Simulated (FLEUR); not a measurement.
# ErH2: which magnetic order is lowest

A self-consistent run ends on one state, which hangs on the start. Several orders of ErH2 are started in FLEUR and their energies compared.

Main program and level: FLEUR MaX-R8.1; PBE with U = 6 eV on Er f; all-electron FLAPW, Dirac cores, scalar-relativistic bands.

Most raw output is cut from this account.

## (1) The starting structure

Symmetry: Fm-3m, No. 225, cubic system. The conventional cell has a = 5.123 Å, b = 5.123 Å, c = 5.123 Å, α = 90.00°, β = 90.00°, γ = 90.00°. Nearest to Er lie 8 H at 2.22 Å. Nearest to H lie 4 Er at 2.22 Å. Farther neighbours are not listed.

Structure file:

```
Er H
1.0
     0.00000    2.56150    2.56150
     2.56150    0.00000    2.56150
     2.56150    2.56150    0.00000
Er H
1 2
Direct
  0.00000 0.00000 0.00000
  0.25000 0.25000 0.25000
  0.75000 0.75000 0.75000
```

## (2) Start 1: ferro +

The parallel start comes first: it shows whether parallel moments hold. The U counters the self-interaction that shrinks the moments of a localised shell.

The file n_mmp_mat seeds the f occupations with whole cubic orbitals by Hund's first rule, so that the U acts from the first pass. inpgen writes inp.xml from crystal.txt; cutoffs, mixing, functional, smearing and local orbitals are then set in the file. The k list default-1 (kpts.xml, not shown) is a Γ-centred 8×8×8 mesh; where the ranks do not divide the number of points, some are split in two of half the weight.

inp.xml

```
<?xml version="1.0" encoding="UTF-8" standalone="no"?>
<fleurInput fleurInputVersion="0.39">
   <comment>
      ErH2
   </comment>
   <calculationSetup>
      <cutoffs Kmax="3.63" Gmax="10.9" GmaxXC="10.9" numbands="0"/>
      <scfLoop itmax="130" minDistance="0.0001" maxIterBroyd="15" imix="Anderson" alpha="0.05" precondParam="0.0" spinf="2.0" sdNocoIR="T"/>
      <coreElectrons ctail="T" frcor="F" kcrel="0" coretail_lmax="0"/>
      <xcFunctional name="pbe" relativisticCorrections="F"/>
      <magnetism jspins="2"/>
      <soc l_soc="F" theta="0.0" phi="0.0" spav="F"/>
      <expertModes spex="0" secvar="F"/>
      <geometryOptimization l_f="F" forcealpha="1.0" forcemix="BFGS" epsdisp="0.00001" epsforce="0.00001"/>
      <ldaU l_linMix="F" mixParam="0.05" spinf="1.0"/>
   </calculationSetup>
   <cell>
      <bzIntegration valenceElectrons="24.0" mode="hist" fermiSmearingEnergy="0.00110248">
         <kPointListSelection listName="default-1"/>
         <xi:include xmlns:xi="http://www.w3.org/2001/XInclude" href="kpts.xml"> </xi:include>
      </bzIntegration>
      <xi:include xmlns:xi="http://www.w3.org/2001/XInclude" href="sym.xml"> </xi:include>
      <bulkLattice scale="1.0">
         <bravaisMatrix>
            <row-1>    0.0000000000000000     4.8405334681629002     4.8405334681629002</row-1>
            <row-2>    4.8405334681629002     0.0000000000000000     4.8405334681629002</row-2>
            <row-3>    4.8405334681629002     4.8405334681629002     0.0000000000000000</row-3>
         </bravaisMatrix>
      </bulkLattice>
   </cell>
   <atomSpecies>
      <species name="Erbium (Er3.000" element="Er" atomicNumber="68">
         <mtSphere radius="2.8" gridPoints="925" logIncrement="0.014"/>
         <atomicCutoffs lmax="10" lnonsphr="8"/>
         <electronConfig flipSpins="F">
            <coreConfig>(1s1/2) (2s1/2) (2p1/2) (2p3/2) (3s1/2) (3p1/2) (3p3/2) (4s1/2) (3d3/2) (3d5/2) (4p1/2) (4p3/2) (4d3/2) (4d5/2)</coreConfig>
            <valenceConfig>(5s1/2) (5p1/2) (5p3/2) (6s1/2) (4f5/2) (4f7/2)</valenceConfig>
            <stateOccupation state="(4f5/2)" spinUp="3.0" spinDown="2.1428571428571"/>
            <stateOccupation state="(4f7/2)" spinUp="4.0" spinDown="2.8571428571429"/>
         </electronConfig>
         <energyParameters s="6" p="6" d="5" f="4"/>
         <ldaU l="3" U="6.0" J="0.0" l_amf="F"/>
         <lo type="SCLO" l="0" n="5" eDeriv="0"/>
         <lo type="SCLO" l="1" n="5" eDeriv="0"/>
      </species>
      <species name="Hydrogen (H)" element="H" atomicNumber="1">
         <mtSphere radius="1.24" gridPoints="411" logIncrement="0.02"/>
         <atomicCutoffs lmax="6" lnonsphr="4"/>
         <electronConfig flipSpins="F">
            <coreConfig></coreConfig>
            <valenceConfig>(1s1/2)</valenceConfig>
            <stateOccupation state="(1s1/2)" spinUp="0.500000" spinDown="0.500000"/>
         </electronConfig>
         <energyParameters s="1" p="2" d="3" f="4"/>
      </species>
   </atomSpecies>
   <atomGroups>
      <atomGroup species="Erbium (Er3.000">
         <relPos label="                   1">.0000000000 .0000000000 .0000000000</relPos>
         <force calculate="T" relaxXYZ="TTT"/>
      </atomGroup>
      <atomGroup species="Hydrogen (H)">
         <relPos label="                   2">1.000/4.000 1.000/4.000 1.000/4.000</relPos>
         <relPos label="                   3">-1.000/4.000 -1.000/4.000 -1.000/4.000</relPos>
         <force calculate="T" relaxXYZ="TTT"/>
      </atomGroup>
   </atomGroups>
   <output dos="F" band="F" slice="F">
      <bandDOS minEnergy="-.5*Htr" maxEnergy="0.5*Htr" sigma="0.015" storeEVData="T"/>
      <plotting iplot="0" polar="F">
         <plot TwoD="T" vec1="  1.0  0.0  0.0" vec2="  0.0  1.0  0.0" vec3="  0.0  0.0  1.0" zero="  0.0  0.0  0.0" file="plot"/>
      </plotting>
      <moessbauerParams electricFieldGradient="F" isomerShift="F" coreHyperfine="F" valenceHyperfine="F"/>
   </output>
</fleurInput>
```

crystal.txt

```
ErH2
&input film=F cartesian=F /
0.00000000000  2.56150000000  2.56150000000
2.56150000000  0.00000000000  2.56150000000
2.56150000000  2.56150000000  0.00000000000
1.8897261246
1.0 1.0 1.0

3
68 0.00000000000  0.00000000000  0.00000000000 : 3.000
1 0.25000000000  0.25000000000  0.25000000000
1 0.75000000000  0.75000000000  0.75000000000

&kpt div1=8 div2=8 div3=8 gamma=T /
```

On the command line:

```
> OMP_NUM_THREADS=1 inpgen -f crystal.txt > inpgen.log  # inp.xml is then edited as shown
> OMP_NUM_THREADS=1 mpirun -n 4 fleur_MPI > fleur.log
```

Elapsed: 18 s, on 4 MPI ranks of Intel Xeon Platinum 8375C at 2.90GHz (Ice Lake), shared host; peak memory 0.25 GiB.

Spin moment in the muffin-tin sphere by atom:

| atom | spin moment in the muffin-tin sphere (μB) |
| --- | --- |
| Er1 | 2.94 |
| H2 | 0.00 |
| H3 | 0.00 |

Read from the output:

```
free energy                                                       : -356495.1126 eV
program's band gap on this mesh (in a metal only a level spacing) : 0.04897 eV
magnetization                                                     : 2.916 μB
final state                                                       : ferromagnetic
```

After 26 cycles the largest moment stands at 2.94 μB.

## (3) Order 2, typed as antiferro q=(0,1/2,1/2) +-

An opposed order shows whether neighbours prefer unlike signs.

This order needs a doubled cell of 6 atoms. The mesh is halved along the doubled vector, so that both cells sample the same points. The k list default-1 (kpts.xml, not shown) is a Γ-centred 8×4×8 mesh.

Edit inp.xml of step 2 so:

```diff
@@ -17,3 +17,3 @@
    <cell>
-      <bzIntegration valenceElectrons="24.0" mode="hist" fermiSmearingEnergy="0.00110248">
+      <bzIntegration valenceElectrons="48.0" mode="hist" fermiSmearingEnergy="0.00110248">
          <kPointListSelection listName="default-1"/>
@@ -25,4 +25,4 @@
             <row-1>    0.0000000000000000     4.8405334681629002     4.8405334681629002</row-1>
-            <row-2>    4.8405334681629002     0.0000000000000000     4.8405334681629002</row-2>
-            <row-3>    4.8405334681629002     4.8405334681629002     0.0000000000000000</row-3>
+            <row-2>    9.6810669363258004     0.0000000000000000     9.6810669363258004</row-2>
+            <row-3>    9.6810669363258004     4.8405334681629002     4.8405334681629002</row-3>
          </bravaisMatrix>
@@ -39,2 +39,16 @@
             <stateOccupation state="(4f7/2)" spinUp="4.0" spinDown="2.8571428571429"/>
+         </electronConfig>
+         <energyParameters s="6" p="6" d="5" f="4"/>
+         <ldaU l="3" U="6.0" J="0.0" l_amf="F"/>
+         <lo type="SCLO" l="0" n="5" eDeriv="0"/>
+         <lo type="SCLO" l="1" n="5" eDeriv="0"/>
+      </species>
+      <species name="Erbium (Er-3.000" element="Er" atomicNumber="68">
+         <mtSphere radius="2.8" gridPoints="925" logIncrement="0.014"/>
+         <atomicCutoffs lmax="10" lnonsphr="8"/>
+         <electronConfig flipSpins="F">
+            <coreConfig>(1s1/2) (2s1/2) (2p1/2) (2p3/2) (3s1/2) (3p1/2) (3p3/2) (4s1/2) (3d3/2) (3d5/2) (4p1/2) (4p3/2) (4d3/2) (4d5/2)</coreConfig>
+            <valenceConfig>(5s1/2) (5p1/2) (5p3/2) (6s1/2) (4f5/2) (4f7/2)</valenceConfig>
+            <stateOccupation state="(4f5/2)" spinUp="2.1428571428571" spinDown="3.0"/>
+            <stateOccupation state="(4f7/2)" spinUp="2.8571428571429" spinDown="4.0"/>
          </electronConfig>
@@ -61,5 +75,11 @@
       </atomGroup>
+      <atomGroup species="Erbium (Er-3.000">
+         <relPos label="                   2">.0000000000 1.000/2.000 .0000000000</relPos>
+         <force calculate="T" relaxXYZ="TTT"/>
+      </atomGroup>
       <atomGroup species="Hydrogen (H)">
-         <relPos label="                   2">1.000/4.000 1.000/4.000 1.000/4.000</relPos>
-         <relPos label="                   3">-1.000/4.000 -1.000/4.000 -1.000/4.000</relPos>
+         <relPos label="                   3">1.000/4.000 .0000000000 1.000/4.000</relPos>
+         <relPos label="                   4">1.000/4.000 1.000/2.000 1.000/4.000</relPos>
+         <relPos label="                   5">-1.000/4.000 .0000000000 -1.000/4.000</relPos>
+         <relPos label="                   6">-1.000/4.000 1.000/2.000 -1.000/4.000</relPos>
          <force calculate="T" relaxXYZ="TTT"/>
```

crystal.txt

```
ErH2
&input film=F cartesian=F /
0.00000000000  2.56150000000  2.56150000000
5.12300000000  0.00000000000  5.12300000000
5.12300000000  2.56150000000  2.56150000000
1.8897261246
1.0 1.0 1.0

6
68 0.00000000000  0.00000000000  0.00000000000 : 3.000
68 0.00000000000  0.50000000000  0.00000000000 : -3.000
1 0.25000000000  0.00000000000  0.25000000000
1 0.25000000000  0.50000000000  0.25000000000
1 0.75000000000  0.00000000000  0.75000000000
1 0.75000000000  0.50000000000  0.75000000000

&kpt div1=8 div2=4 div3=8 gamma=T /
```

Wall time 2.3 min (4 MPI ranks); peak memory 0.48 GiB.

Spin moment in the muffin-tin sphere by atom:

| atom | spin moment in the muffin-tin sphere (μB) |
| --- | --- |
| Er1 | 2.99 |
| Er2 | -2.99 |
| H3 | 0.00 |
| H4 | 0.00 |
| H5 | 0.00 |
| H6 | 0.00 |

This step gave:

- free energy: -712990.2343 eV
- program's band gap on this mesh (in a metal only a level spacing): 3.73e-7 eV
- magnetization: 0 μB
- final state: antiferromagnetic

It lies 4.54 meV a seeded atom under the first start, and its largest moment is 2.99 μB against 2.94 μB.

## (4) An attempt with other settings

A slip in the input shows what the program catches and what it lets pass.

Edit inp.xml of step 2 so:

```diff
@@ -7,3 +7,3 @@
       <cutoffs Kmax="3.63" Gmax="10.9" GmaxXC="10.9" numbands="0"/>
-      <scfLoop itmax="130" minDistance="0.0001" maxIterBroyd="15" imix="Anderson" alpha="0.05" precondParam="0.0" spinf="2.0" sdNocoIR="T"/>
+      <scfLoop itmax="75" minDistance="0.0001" maxIterBroyd="15" imix="Anderson" alpha="0.05" precondParam="0.0" spinf="2.0" sdNocoIR="T"/>
       <coreElectrons ctail="T" frcor="F" kcrel="0" coretail_lmax="0"/>
```

Edit crystal.txt of step 2 so:

```diff
@@ -13,2 +13,2 @@
 
-&kpt div1=8 div2=8 div3=8 gamma=T /
+&kpt div1=1 div2=1 div3=1 gamma=T /
```

On the command line:

```
> OMP_NUM_THREADS=1 inpgen -f crystal.txt > inpgen.log  # inp.xml is then edited as shown
> OMP_NUM_THREADS=4 fleur_MPI > fleur.log
```

Wall time 18 s (1 MPI rank); peak memory 0.27 GiB.

Convergence was reached, yet the input spoils the result.

The fault in the input: one k-point for a small cell.

The two runs compared:

| quantity | this run | first run | difference |
| --- | --- | --- | --- |
| largest moment (μB) | 3.2871 | 2.9386 | 0.349 |
| magnetization (μB) | 3.5617 | 2.9163 | 0.645 |
| free energy (eV) | -356491.36 | -356495.11 | 3.76 |

The two runs differ clearly in the magnetization: 3.56 μB against 2.92 μB.

A single point can't sample the zone of a small cell; the mesh must follow the cell's size.

## (5) Ranking

Free energies are divided by the number of seeded atoms, so that cells of unlike size compare. Wavevectors q in the names are fractions of the primitive cell's reciprocal vectors.

Orders:

| start | final state | typed order kept | energy over the lowest (meV a seeded atom) | largest sphere moment (μB) | net moment (μB a primitive cell) | mesh matched | CPU time (s) |
| --- | --- | --- | --- | --- | --- | --- | --- |
| ferro + | ferromagnetic | yes | 4.539 | 2.939 | 2.916 | yes | 71.41 |
| antiferro q=(0,1/2,1/2) +- | antiferromagnetic | yes | 0 | 2.992 | 0 | yes | 555.8 |

## (6) Spin–orbit coupling, moments along [001]

Spin–orbit coupling ties the spins to the lattice and lets orbital moments form.

A new self-consistent run of the start antiferro q=(0,1/2,1/2) +-, with the moments along z. Here n_mmp_mat seeds f states of whole m by Hund's three rules.

Edit inp.xml of step 2 so:

```diff
@@ -6,3 +6,3 @@
    <calculationSetup>
-      <cutoffs Kmax="3.63" Gmax="10.9" GmaxXC="10.9" numbands="0"/>
+      <cutoffs Kmax="3.63" Gmax="10.9" GmaxXC="10.9" numbands="168"/>
       <scfLoop itmax="130" minDistance="0.0001" maxIterBroyd="15" imix="Anderson" alpha="0.05" precondParam="0.0" spinf="2.0" sdNocoIR="T"/>
@@ -11,3 +11,3 @@
       <magnetism jspins="2"/>
-      <soc l_soc="F" theta="0.0" phi="0.0" spav="F"/>
+      <soc l_soc="T" theta="0.0" phi="0.0" spav="F"/>
       <expertModes spex="0" secvar="F"/>
@@ -17,3 +17,3 @@
    <cell>
-      <bzIntegration valenceElectrons="24.0" mode="hist" fermiSmearingEnergy="0.00110248">
+      <bzIntegration valenceElectrons="48.0" mode="hist" fermiSmearingEnergy="0.00110248">
          <kPointListSelection listName="default-1"/>
@@ -25,4 +25,4 @@
             <row-1>    0.0000000000000000     4.8405334681629002     4.8405334681629002</row-1>
-            <row-2>    4.8405334681629002     0.0000000000000000     4.8405334681629002</row-2>
-            <row-3>    4.8405334681629002     4.8405334681629002     0.0000000000000000</row-3>
+            <row-2>    9.6810669363258004     0.0000000000000000     9.6810669363258004</row-2>
+            <row-3>    9.6810669363258004     4.8405334681629002     4.8405334681629002</row-3>
          </bravaisMatrix>
@@ -39,2 +39,16 @@
             <stateOccupation state="(4f7/2)" spinUp="4.0" spinDown="2.8571428571429"/>
+         </electronConfig>
+         <energyParameters s="6" p="6" d="5" f="4"/>
+         <ldaU l="3" U="6.0" J="0.0" l_amf="F"/>
+         <lo type="SCLO" l="0" n="5" eDeriv="0"/>
+         <lo type="SCLO" l="1" n="5" eDeriv="0"/>
+      </species>
+      <species name="Erbium (Er-3.000" element="Er" atomicNumber="68">
+         <mtSphere radius="2.8" gridPoints="925" logIncrement="0.014"/>
+         <atomicCutoffs lmax="10" lnonsphr="8"/>
+         <electronConfig flipSpins="F">
+            <coreConfig>(1s1/2) (2s1/2) (2p1/2) (2p3/2) (3s1/2) (3p1/2) (3p3/2) (4s1/2) (3d3/2) (3d5/2) (4p1/2) (4p3/2) (4d3/2) (4d5/2)</coreConfig>
+            <valenceConfig>(5s1/2) (5p1/2) (5p3/2) (6s1/2) (4f5/2) (4f7/2)</valenceConfig>
+            <stateOccupation state="(4f5/2)" spinUp="2.1428571428571" spinDown="3.0"/>
+            <stateOccupation state="(4f7/2)" spinUp="2.8571428571429" spinDown="4.0"/>
          </electronConfig>
@@ -61,5 +75,14 @@
       </atomGroup>
+      <atomGroup species="Erbium (Er-3.000">
+         <relPos label="                   2">.0000000000 1.000/2.000 .0000000000</relPos>
+         <force calculate="T" relaxXYZ="TTT"/>
+      </atomGroup>
       <atomGroup species="Hydrogen (H)">
-         <relPos label="                   2">1.000/4.000 1.000/4.000 1.000/4.000</relPos>
-         <relPos label="                   3">-1.000/4.000 -1.000/4.000 -1.000/4.000</relPos>
+         <relPos label="                   3">1.000/4.000 .0000000000 1.000/4.000</relPos>
+         <relPos label="                   5">-1.000/4.000 .0000000000 -1.000/4.000</relPos>
+         <force calculate="T" relaxXYZ="TTT"/>
+      </atomGroup>
+      <atomGroup species="Hydrogen (H)">
+         <relPos label="                   4">1.000/4.000 1.000/2.000 1.000/4.000</relPos>
+         <relPos label="                   6">-1.000/4.000 1.000/2.000 -1.000/4.000</relPos>
          <force calculate="T" relaxXYZ="TTT"/>
```

crystal.txt

```
ErH2
&input film=F cartesian=F /
0.00000000000  2.56150000000  2.56150000000
5.12300000000  0.00000000000  5.12300000000
5.12300000000  2.56150000000  2.56150000000
1.8897261246
1.0 1.0 1.0

6
68 0.00000000000  0.00000000000  0.00000000000 : 3.000
68 0.00000000000  0.50000000000  0.00000000000 : -3.000
1 0.25000000000  0.00000000000  0.25000000000
1 0.25000000000  0.50000000000  0.25000000000
1 0.75000000000  0.00000000000  0.75000000000
1 0.75000000000  0.50000000000  0.75000000000

&soc 0.0000000 0.0000000 /
&kpt div1=8 div2=4 div3=8 gamma=T /
```

On the command line:

```
> OMP_NUM_THREADS=1 inpgen -f crystal.txt > inpgen.log  # inp.xml is then edited as shown
> OMP_NUM_THREADS=1 mpirun -n 4 fleur_MPI > fleur.log
```

Elapsed: 24 min, on 4 MPI ranks; peak memory 1.2 GiB.

The run was cut off at its time limit.

After 51 cycles the density distance stands at 0.51 me/bohr³, above the threshold of 0.0001.

## (7) Outcome

```
lowest state found       : antiferromagnetic (typed antiferro q=(0,1/2,1/2) +-)
largest site spin moment : 2.99 μB
next finished state      : ferromagnetic, 4.54 meV a seeded atom higher
```

**Reading.** The lowest state found is antiferromagnetic, reached from the start antiferro q=(0,1/2,1/2) +-, with moments up to 2.99 μB. The next finished state costs 4.5 meV a seeded atom. The self-consistent run with spin–orbit coupling gave no result. Only 2 starts were tried; other patterns of signs, canted and longer-period orders were not. Open f shells have many stationary orbital fillings, so the state need not be the lowest, and spin-only moments miss the orbital part.

[Logs and program files are shortened in this print: banners, set-up blocks, solver, clock and traceback lines can be left out without a mark of their own.]

[Logs are printed without paths, hosts, clocks, repeated set-up lines and the standing remarks that a program may print on its own settings, such as how far it seeks lower states.]

[Hosts, paths, dates, database ids (printed as entryN), source tags and the programs' standing remarks are cut or masked in the printed files.]

[Where a cell is said to come from a database of computed structures, the database is the Materials Project.]
